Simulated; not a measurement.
# Ba2HN: convergence and level of theory in optics

How far do the settings move the optical read-outs of Ba2HN?

Program: an electronic-structure code. Level of theory: DFT, PBE, plane-wave PAW, default files, scalar-relativistic, independent-particle optical response without local fields. Results are calculated unless marked as measured.

## Step 1: The starting structure

It takes space group R-3m (No. 166, trigonal). Conventional cell: a = 4.026 Å, b = 4.026 Å, c = 20.493 Å, α = 90.00°, β = 90.00°, γ = 120.00°. Nearest to Ba lie 3 N at 2.77 Å and 3 H at 3.01 Å. N has 6 Ba at 2.77 Å nearest. H has 6 Ba at 3.01 Å nearest. Farther neighbours and most contacts between anions are not listed.

Structure file:

```cif
data_structure
_symmetry_space_group_name_H-M 'R-3m:H'
_symmetry_Int_Tables_number 166
_cell_length_a 4.0260
_cell_length_b 4.0260
_cell_length_c 20.4930
_cell_angle_alpha 90.000
_cell_angle_beta 90.000
_cell_angle_gamma 120.000
_cell_volume 287.66
loop_
_atom_site_label
_atom_site_type_symbol
_atom_site_symmetry_multiplicity
_atom_site_Wyckoff_symbol
_atom_site_fract_x
_atom_site_fract_y
_atom_site_fract_z
_atom_site_occupancy
Ba1 Ba 6 c 0.00000 0.00000 0.75996 1
N1 N 3 b 0.66667 0.33333 0.83333 1
H1 H 3 a 0.00000 0.00000 0.00000 1
```

## Step 2: Spectrum

The spectrum is a sum over vertical transitions between filled and empty bands at the fixed density, so many empty bands are needed.

Input file input.yaml:

```yaml
crystal:
  lattice:
    - [2.013, 1.1622060919, 6.831]
    - [-2.013, 1.1622060919, 6.831]
    - [0.0, -2.3244121838, 6.831]
  atoms:
    - { symbol: Ba, position: [0.75996, 0.75996, 0.75996] }
    - { symbol: Ba, position: [0.24004, 0.24004, 0.24004] }
    - { symbol: "N", position: [0.5, 0.5, 0.5] }
    - { symbol: H, position: [0.0, 0.0, 0.0] }
kpoints:
  mp_grid: { grid: [7, 7, 7] }
scf:
  occupations: { method: fixed }
hamiltonian:
  xc: pbe
  pseudopotentials: { kind: paw }
output:
  optics:
    e_range: [0, 22]
    de: 0.05
    sigma: 0.1
    nscf_kmesh: { grid: [10, 10, 10] }
    bands: { spectra_wanted_up_to: 22 }
```

Command:

```bash
$ dft run input.yaml --threads 4 --pin off --max-ram 8192MiB --backend cpu --events-out ev --progress --plain --runs-dir out
```

Numbers of over 12 decimals in the logs are rounded to 6 here.

What it wrote:

```text
[...]
Crystal: 4 atoms, lattice volume = 95.888 Å³
Basis set: ecut = 420 eV, 1895 PW (Γ), FFT grids on a1−a3, a2−a3, a3
Bands: 17, of which v1, the nominal top of the filled ones, is band 13 counted from 1 (12 counted from 0)
[...]
Space group: R-3m (ITA 166), of the structure as read, at distance tolerance 4.6e-5 Å
k-points: 44 of 343
[...]
preconditioner: auto → Resta (q_TF=auto, 2.195 Å⁻¹)  ε∞=3.7  [insulator: Δε(μ)=1.212 eV  Ē_g=10.911 eV  n_scr=22 (ndim 8)  ℏωp=17.8 eV  f_vac=0.000  ε∞_Penn≈3.7]
[...]
SCF 1 converged in 10 iterations: F = -12300.989849 eV  dr2 = 4.31e-13
[...]
SCF converged after 10 iterations
Free energy (F): -12300.989849 eV
[...]
Fermi energy:    7.741249 eV
[...]
(head of the table of spectra)
# eps_inf(xx yy zz) = 7.236093 7.236093 7.247227
# eps_inf_bands = all
# eps_inf_summed_bands(xx yy zz) = 7.211564 7.211564 7.221561
# eps_inf_completed(xx yy zz) = 7.236093 7.236093 7.247227
# k_sum = mesh_cells
# eps2_relative_error = 0.0017
# eps_inf_relative_error = 0.0037
# f_sum_n_eff(xx yy zz) = 23.656508 23.656508 23.603684 of n_electrons = 26.000000
# f_sum_n_eff_momentum_only(xx yy zz) = 21.404033 21.404033 21.347829
# n_bands = 59
# n_bands_set_by = photon_energy
# valid_up_to_ev = 22.425279
# evaluated_top_ev = 52.100000
# all_electron_strengths = true
# band_completion = completed
# lanczos_steps = 14
# wanted_up_to_ev = 22.000000
# change_inside_cells = 0.0001 (estimated)
```

Elapsed: 50 s, on 4 threads of Arm Neoverse V2, shared host; peak memory 2.2 GiB.

Read-outs, printed or worked out from the files:

- electronic dielectric constant ε∞, mean over x, y and z (by symmetry where fewer were run): 7.240
- absorption onset, first axis (α over 10⁴ cm⁻¹, or the direct gap if that lies higher): 1.386 eV
- main peak of Im epsilon, first axis: 3.108 eV
- photocurrent from vertical transitions in a film 500 nm thick on a perfect mirror (two passes), AM1.5G, no front reflection, all carriers collected: 32.49 mA/cm²
- least direct gap on the mesh: 1.378 eV
- bands summed: 59
- spectra valid up to: 22.43 eV
- program's estimate of the k-sum error in Im epsilon: 0.17 %
- electrons in the f-sum: 23.66

The Im ε has structure finer than the step of the table below, so its rows give means over 0.5 eV, whole bins alone (the curve runs from 0 to 22 eV). Peaks (eV: height): E ∥ x or y 2.35: 7.44, 3.10: 7.67, 3.85: 6.28, 4.85: 6.94, 13.75: 3.26, 15.10: 2.73; E ∥ z 2.35: 13.9, 3.20: 7.99, 6.85: 5.86, 14.30: 3.67.

Im ε against photon energy; means over each step:

```csv
photon energy (eV),E ∥ x or y,E ∥ z
0.5,0,0
1.0,0.00193,0.00358
1.5,1.04,0.720
2.0,3.95,3.57
2.5,6.96,10.8
3.0,6.97,6.65
3.5,5.63,5.30
4.0,5.10,2.77
4.5,5.21,2.74
5.0,6.24,3.61
5.5,4.86,5.07
6.0,4.02,5.22
6.5,3.04,5.17
7.0,3.29,5.27
7.5,3.31,4.37
8.0,2.60,2.50
8.5,1.75,1.18
9.0,1.58,1.23
9.5,2.07,1.58
10.0,1.27,0.927
10.5,0.738,0.392
11.0,0.457,0.362
11.5,0.647,0.448
12.0,0.825,0.514
12.5,0.699,0.649
13.0,0.578,0.580
13.5,2.63,1.66
14.0,2.65,2.76
14.5,1.90,2.92
15.0,2.33,2.16
15.5,2.52,1.83
16.0,2.27,2.68
16.5,2.11,2.32
17.0,1.91,2.19
17.5,1.89,2.43
18.0,1.97,2.04
18.5,2.10,2.23
19.0,2.15,2.46
19.5,1.75,2.01
20.0,1.29,1.37
20.5,1.21,1.01
21.0,1.09,0.874
21.5,1.00,1.07
```

## Step 3: Sum at the mesh points, 9×9×9

How good is the plain sum over mesh points?

Changes to input.yaml since step 2:

```diff
@@ -22,3 +22,4 @@
     sigma: 0.1
-    nscf_kmesh: { grid: [10, 10, 10] }
+    nscf_kmesh: { grid: [9, 9, 9] }
+    kdotp_interpolation: "off"
     bands: { spectra_wanted_up_to: 22 }
```

What it wrote:

```text
[...]
Crystal: 4 atoms, lattice volume = 95.888 Å³
Basis set: ecut = 420 eV, 1895 PW (Γ), FFT grids on a1−a3, a2−a3, a3
Bands: 17, of which v1, the nominal top of the filled ones, is band 13 counted from 1 (12 counted from 0)
[...]
k-points: 44 of 343
[...]
SCF 1 converged in 10 iterations: F = -12300.989849 eV  dr2 = 4.31e-13
[...]
SCF converged after 10 iterations
Free energy (F): -12300.989849 eV
[...]
Fermi energy:    7.741249 eV
[...]
(head of the table of spectra)
# eps_inf(xx yy zz) = 7.235671 7.235671 7.247071
# eps_inf_bands = all
# eps_inf_summed_bands(xx yy zz) = 7.211152 7.211152 7.221411
# eps_inf_completed(xx yy zz) = 7.235671 7.235671 7.247071
# k_sum = mesh_points (output.optics.kdotp_interpolation: off)
# eps_inf_relative_error = 0.0027
# f_sum_n_eff(xx yy zz) = 23.655957 23.655957 23.603470 of n_electrons = 26.000000
# f_sum_n_eff_momentum_only(xx yy zz) = 21.406351 21.406351 21.347366
# n_bands = 59
# n_bands_set_by = photon_energy
# valid_up_to_ev = 22.774413
# evaluated_top_ev = 51.900000
# all_electron_strengths = true
# band_completion = completed
# lanczos_steps = 13
# wanted_up_to_ev = 22.000000
```

Wall time 14 s (4 threads); peak memory 0.65 GiB; 50 s of CPU time.

Read-outs, printed or worked out from the files:

```
electronic dielectric constant ε∞, mean over x, y and z (by symmetry where fewer were run) : 7.239
least direct gap on the mesh                                                               : 1.354 eV
spectra valid up to                                                                        : 22.77 eV
```

The sum runs over mesh points 0.20 Å⁻¹ apart with no interpolation, so peaks are partly noise of the mesh and static values carry its error.

The Im ε, E ∥ x or y has structure finer than the step of the table below, so its rows give means over 1 eV, whole bins alone (the curve runs from 0 to 22 eV). Peaks (eV: height): base run 2.4: 7.44, 3.1: 7.67, 3.9: 6.28, 4.8: 6.94, 13.8: 3.26, 15.1: 2.73; sum at the mesh points, 9×9×9 2.2: 7.58, 3.1: 8.04, 3.8: 7.14, 4.9: 7.02, 5.7: 5.79, 7.5: 4.02, 13.8: 3.57.

The runs together, line E ∥ x or y. Im ε, E ∥ x or y against photon energy; means over each step:

```csv
photon energy (eV),base run,"sum at the mesh points, 9×9×9"
1,0.107,0.0952
2,4.20,4.18
3,6.54,6.56
4,5.15,5.14
5,5.77,5.77
6,4.02,4.06
7,3.28,3.24
8,2.51,2.51
9,1.74,1.77
10,1.34,1.34
11,0.516,0.506
12,0.811,0.820
13,0.955,0.959
14,2.63,2.63
15,2.23,2.21
16,2.30,2.30
17,1.93,1.96
18,1.98,1.98
19,2.06,2.05
20,1.37,1.36
21,1.10,1.11
```

ε∞ stays at 7.24 and the least direct gap goes from 1.38 to 1.35 eV, in 27 % of the base run's time.

## Step 4: Norm-conserving files

The geometry of step 2 again, with the potentials and the cutoff changed.

Another family of potentials for the same physics.

This step: DFT, PBE, plane waves, norm-conserving files, scalar-relativistic, independent-particle optical response without local fields.

Changes to input.yaml since step 3:

```diff
@@ -16,3 +16,3 @@
   xc: pbe
-  pseudopotentials: { kind: paw }
+  pseudopotentials: { kind: nc }
 output:
@@ -22,4 +22,3 @@
     sigma: 0.1
-    nscf_kmesh: { grid: [9, 9, 9] }
-    kdotp_interpolation: "off"
+    nscf_kmesh: { grid: [10, 10, 10] }
     bands: { spectra_wanted_up_to: 22 }
```

The cutoff isn't typed and follows the default for these files.

What it wrote:

```text
[...]
Crystal: 4 atoms, lattice volume = 95.888 Å³
Basis set: ecut = 1240 eV, 9465 PW (Γ), FFT grids on a1−a3, a2−a3, a3
Bands: 17, of which v1, the nominal top of the filled ones, is band 13 counted from 1 (12 counted from 0)
[...]
k-points: 44 of 343
[...]
SCF 1 converged in 8 iterations: F = -1835.497054 eV  dr2 = 7.69e-8
[...]
SCF converged after 8 iterations
Free energy (F): -1835.497054 eV
[...]
Fermi energy:    7.802341 eV
[...]
(head of the table of spectra)
# eps_inf(xx yy zz) = 7.245125 7.245125 7.263676
# eps_inf_bands = all
# eps_inf_summed_bands(xx yy zz) = 7.221037 7.221037 7.238346
# eps_inf_completed(xx yy zz) = 7.245125 7.245125 7.263676
# k_sum = mesh_cells
# eps2_relative_error = 0.0017
# eps_inf_relative_error = 0.0037
# f_sum_n_eff(xx yy zz) = 24.139649 24.139649 24.079577 of n_electrons = 26.000000
# f_sum_n_eff_momentum_only(xx yy zz) = 21.850158 21.850158 21.797182
# n_bands = 59
# n_bands_set_by = photon_energy
# valid_up_to_ev = 22.426462
# evaluated_top_ev = 52.100000
# band_completion = completed
# lanczos_steps = 24
# wanted_up_to_ev = 22.000000
# change_inside_cells = 0.0001 (estimated)
```

The job ended after 2.7 min (4 threads; peak memory 3.7 GiB).

Read-outs, printed or worked out from the files:

| Property | Result |
| --- | --- |
| electronic dielectric constant ε∞, mean over x, y and z (by symmetry where fewer were run) | 7.251 |
| absorption onset, first axis (α over 10⁴ cm⁻¹, or the direct gap if that lies higher) | 1.387 eV |
| main peak of Im epsilon, first axis | 3.110 eV |
| photocurrent from vertical transitions in a film 500 nm thick on a perfect mirror (two passes), AM1.5G, no front reflection, all carriers collected | 32.43 mA/cm² |
| least direct gap on the mesh | 1.379 eV |
| spectra valid up to | 22.43 eV |
| electrons in the f-sum | 24.14 |

The Im ε, E ∥ x or y has structure finer than the step of the table below, so its rows give means over 0.5 eV, whole bins alone (the curve runs from 0 to 22 eV). Peaks (eV: height): base run 2.35: 7.44, 3.10: 7.67, 3.85: 6.28, 4.85: 6.94, 13.75: 3.26, 15.10: 2.73; norm-conserving files 2.35: 7.41, 3.10: 7.66, 3.85: 6.29, 4.85: 6.95, 13.75: 3.32, 15.10: 2.77.

The runs together, line E ∥ x or y. The Im ε, E ∥ x or y by photon energy; means over each step:

```csv
photon energy (eV),base run,norm-conserving files
0.5,0,0
1.0,0.00193,0.00184
1.5,1.04,1.02
2.0,3.95,3.90
2.5,6.96,6.94
3.0,6.97,6.96
3.5,5.63,5.63
4.0,5.10,5.11
4.5,5.21,5.20
5.0,6.24,6.25
5.5,4.86,4.87
6.0,4.02,4.05
6.5,3.04,3.06
7.0,3.29,3.31
7.5,3.31,3.34
8.0,2.60,2.64
8.5,1.75,1.78
9.0,1.58,1.63
9.5,2.07,1.99
10.0,1.27,1.19
10.5,0.738,0.716
11.0,0.457,0.448
11.5,0.647,0.648
12.0,0.825,0.842
12.5,0.699,0.703
13.0,0.578,0.572
13.5,2.63,2.65
14.0,2.65,2.71
14.5,1.90,1.93
15.0,2.33,2.35
15.5,2.52,2.56
16.0,2.27,2.31
16.5,2.11,2.15
17.0,1.91,1.95
17.5,1.89,1.95
18.0,1.97,2.04
18.5,2.10,2.17
19.0,2.15,2.22
19.5,1.75,1.82
20.0,1.29,1.36
20.5,1.21,1.27
21.0,1.09,1.15
21.5,1.00,1.05
```

ε∞ hardly moves (7.240 to 7.251), the least direct gap stays at 1.38 eV, the onset stays at 1.39 eV and the main peak stays at 3.11 eV, at 3.3 times the base run's time.

## Step 5: All-electron LAPW

The same functional with all electrons and no frozen core.

This step: DFT, PBE, all-electron LAPW, scalar-relativistic, independent-particle optical response without local fields.

Changes to input.yaml since step 4:

```diff
@@ -16,3 +16,3 @@
   xc: pbe
-  pseudopotentials: { kind: nc }
+  pseudopotentials: { kind: all_electron, lapw: {} }
 output:
```

What it wrote:

```text
[...]
Crystal: 4 atoms, lattice volume = 95.888 Å³
Basis set: ecut = 221.423078 eV, 707 PW (Γ), FFT grids on a1−a3, a2−a3, a3, exchange–correlation at level 2
Bands: 38, of which v1, the nominal top of the filled ones, is band 31 counted from 1 (30 counted from 0)
[...]
k-points: 44 of 343
[...]
SCF 1 converged in 14 iterations: F = -444252.611739 eV  dr2 = 3.51e-12
[...]
SCF converged after 14 iterations
Free energy (F): -444252.611739 eV
[...]
Fermi energy:    10.169470 eV
[...]
(head of the table of spectra)
# eps_inf(xx yy zz) = 7.246846 7.246846 7.256452
# eps_inf_bands = summed_not_served
# eps_inf_summed_bands(xx yy zz) = 7.246846 7.246846 7.256452
# eps_inf_relative_error = 0.0023
# f_sum_n_eff(xx yy zz) = 42.828076 42.828076 42.845015 of n_electrons = 62.000000
# n_bands = 86
# n_bands_set_by = photon_energy
# valid_up_to_ev = 26.559057
# evaluated_top_ev = 266.750000
```

The job ended after 69 s (4 threads; peak memory 0.94 GiB).

This step gave:

- electronic dielectric constant ε∞, mean over x, y and z (by symmetry where fewer were run): 7.250
- least direct gap on the mesh: 1.378 eV
- bands summed: 86
- spectra valid up to: 26.56 eV
- electrons in the f-sum: 42.83

The sum runs over mesh points 0.18 Å⁻¹ apart with no interpolation, so peaks are partly noise of the mesh and static values carry its error.

The Im ε, E ∥ x or y has structure finer than the step of the table below, so its rows give means over 0.5 eV, whole bins alone (the curve runs from 0 to 22 eV). Peaks (eV: height): base run 2.35: 7.44, 3.10: 7.67, 3.85: 6.28, 4.85: 6.94, 13.75: 3.26, 15.10: 2.73; all-electron LAPW 2.30: 7.88, 2.65: 7.26, 3.05: 8.10, 3.50: 6.70, 3.85: 6.81, 4.80: 7.28, 7.30: 3.76.

The runs together, line E ∥ x or y. Table of Im ε, E ∥ x or y by photon energy; means over each step:

```csv
photon energy (eV),base run,all-electron LAPW
0.5,0,0
1.0,0.00193,0.00259
1.5,1.04,1.08
2.0,3.95,3.86
2.5,6.96,7.04
3.0,6.97,6.90
3.5,5.63,5.63
4.0,5.10,5.08
4.5,5.21,5.31
5.0,6.24,6.09
5.5,4.86,4.98
6.0,4.02,4.09
6.5,3.04,2.89
7.0,3.29,3.39
7.5,3.31,3.22
8.0,2.60,2.60
8.5,1.75,1.82
9.0,1.58,1.57
9.5,2.07,2.05
10.0,1.27,1.26
10.5,0.738,0.732
11.0,0.457,0.451
11.5,0.647,0.648
12.0,0.825,0.828
12.5,0.699,0.696
13.0,0.578,0.575
13.5,2.63,2.63
14.0,2.65,2.64
14.5,1.90,1.88
15.0,2.33,2.36
15.5,2.52,2.51
16.0,2.27,2.24
16.5,2.11,2.15
17.0,1.91,1.89
17.5,1.89,1.87
18.0,1.97,1.97
18.5,2.10,2.07
19.0,2.15,2.19
19.5,1.75,1.74
20.0,1.29,1.30
20.5,1.21,1.18
21.0,1.09,1.11
21.5,1.00,1.01
```

ε∞ hardly moves (7.240 to 7.250) and the least direct gap stays at 1.38 eV, at 1.4 times the base run's time. This run lacks the estimate for the higher bands; the summed bands alone gave 7.21 in the other. Part of this change is the error of a sum at mesh points without interpolation, not the method.

## Step 6: Cost and result

Times are for 4 threads of Arm Neoverse V2, shared host. The series side by side:

```csv
no.,run,least direct gap on the mesh (eV),"electronic dielectric constant ε∞, mean over x, y and z (by symmetry where fewer were run)",time,memory (GiB)
1,spectrum,1.378,7.240,50 s,2.2
2,"sum at the mesh points, 9×9×9 (k not converged)",1.354,7.239,14 s,0.65
3,norm-conserving files,1.379,7.251,2.7 min,3.7
4,all-electron LAPW (k not converged),1.378,7.250,69 s,0.94
```

## Step 7: Summary of results

| Quantity | Value |
| --- | --- |
| electronic dielectric constant ε∞, mean over x, y and z (by symmetry where fewer were run) (independent particles) | 7.24 |
| absorption onset, first axis (α over 10⁴ cm⁻¹, or the direct gap if that lies higher) | 1.39 eV |
| main peak of Im epsilon, first axis | 3.11 eV |
| photocurrent from vertical transitions in a film 500 nm thick on a perfect mirror (two passes), AM1.5G, no front reflection, all carriers collected | 32.5 mA/cm² |

What this shows: ε∞ changes by under 1 % in “all-electron LAPW”, “norm-conserving files” and “sum at the mesh points, 9×9×9”. Absorption passes 10⁴ cm⁻¹ from the direct gap on, 1.38 eV, in the infrared, so it absorbs across the visible. Across the runs of step 6 the least direct gap on the mesh runs from 1.354 eV (sum at the mesh points, 9×9×9 (k not converged)) to 1.379 eV (norm-conserving files), while the wall time spans a factor of 12. Excitons and phonon-assisted transitions are missing, and so are local fields; PBE gaps are as a rule too small, which pulls the onset down and ε∞ up. In the base run ε includes the program's bounded estimate of what the bands above those summed add. Spin-orbit coupling is left out although heavy atoms are present.

[Logs are printed without paths, hosts, clocks, repeated set-up lines and the standing remarks that a program may print on its own settings, such as how far it seeks lower states.]

[Hosts, paths, dates, database ids (printed as entryN), source tags and the programs' standing remarks are cut or masked in the printed files.]
